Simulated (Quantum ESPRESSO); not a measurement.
# CdS (Hawleyite): vibrational entropy S against temperature, fitted and tested on a withheld row

System: CdS (Hawleyite), 1 Cd and 1 S in the cell, space group F-43m. Cell as run: a = 4.074, b = 4.074, c = 4.074 Å, angles 60.0, 60.0, 60.0°, 2 atoms. From the study “CdS (Hawleyite): interpolated phonons against the q mesh”.

Method: DFT LDA, scalar-relativistic, plane waves, GBRV ultrasoft pseudopotentials (Quantum ESPRESSO 7.5). Settings shared by all rows: cutoff 40 Ry, 8×8×8 k-mesh, fixed occupations, 4×4×4 q-mesh, acoustic sum rule “simple”, DOS mesh 14×14×14. These are harmonic frequencies at zero temperature: anharmonic shifts and linewidths and thermal expansion are left out.

Harmonic thermodynamic functions per atom, summed over the density of states scaled to three modes an atom; melting is ignored.

Computed values, one withheld:

```
temperature (K)  vibrational entropy S (J/mol-atom/K)
              0                                  0.00
             50                                  6.36
            100                                 14.27
            200                                 26.80
            300                                     ?
            400                                 42.50
            500                                 47.86
            600                                 52.30
            700                                 56.07
            800                                 59.36
            900                                 62.27
           1000                                 64.87
```

Fit the rows given and predict the vibrational entropy S at temperature = 300 K.

**Law.** At high temperature the harmonic entropy is S = 3R [ln(T/θ₀) + 1] + b/T², with kθ₀ the geometric mean of ħω, so S − 3R ln T is a straight line in 1/T² (3R = 24.943 J/(mol K), T in K). Only rows from 300 K up are used. In symbols, S − 3R ln T = c0 + c1 (10⁴/T²), with vibrational entropy S in J/mol-atom/K.

**Fit.** Least squares on 7 rows: the means are 0.026951 for 10⁴/T² and -107.273 for S − 3R ln T; the sums about the means are Sxx = 0.00210642 and Sxy = 0.0193675. So c1 = Sxy/Sxx = 9.1945 and c0 = -107.273 − c1 × 0.026951 = -107.521.

```
temperature (K)    10⁴/T²  S − 3R ln T  computed     fit  computed − fit
            400    0.0625    -106.9475     42.50  42.501          -0.001
            500      0.04    -107.1535     47.86  47.860           0.000
            600  0.027778    -107.2612     52.30  52.296           0.004
            700  0.020408    -107.3362     56.07  56.073          -0.003
            800  0.015625    -107.3769     59.36  59.360           0.000
            900  0.012346    -107.4049     62.27  62.267           0.003
           1000      0.01    -107.4329     64.87  64.874          -0.004
```

The intercept is 3R (1 − ln θ₀), so θ₀ = exp(1 − c0/3R) = 202 K, or 141 cm⁻¹.

**Prediction.** At temperature = 300 K, 10⁴/T² = 0.11111, the fit gives S − 3R ln T = -106.4994, so the law predicts 35.772 J/mol-atom/K. The computed value is 35.76 J/mol-atom/K, 0.012 below the prediction (under 0.1 % of it). The row lies beyond the fitted rows, so this is an extrapolation.

Measured cost of this study's runs, whether or not they are used above (LDA, CdS, 2 atoms, k-mesh 8×8×8, cutoff 40 Ry), on shared hosts:

| program | run | q-mesh | hardware | wall time |
| --- | --- | --- | --- | --- |
| Quantum ESPRESSO's pw.x | SCF | – | 4 MPI ranks of Intel Xeon Platinum 8581C at 2.10GHz (Emerald Rapids) | 4.3 s |
| Quantum ESPRESSO's ph.x | phonons by linear response | 4×4×4 | 4 MPI ranks of Intel Xeon Platinum 8581C at 2.10GHz (Emerald Rapids) | 20 min |
| Quantum ESPRESSO's matdyn.x | phonon density of states | 4×4×4 | 1 thread of Intel Xeon Platinum 8581C at 2.10GHz (Emerald Rapids) | 2 s |

Each time is that of one step. Some steps read the files of earlier runs, which need not all be listed here.

[Host names and launcher messages were left out of these logs when they were recorded.]

[Logs are printed without paths, hosts, clocks, repeated set-up lines and the standing remarks that a program may print on its own settings, such as how far it seeks lower states.]

[Hosts, paths, dates, database ids (printed as entryN), source tags and the programs' standing remarks are cut or masked in the printed files.]
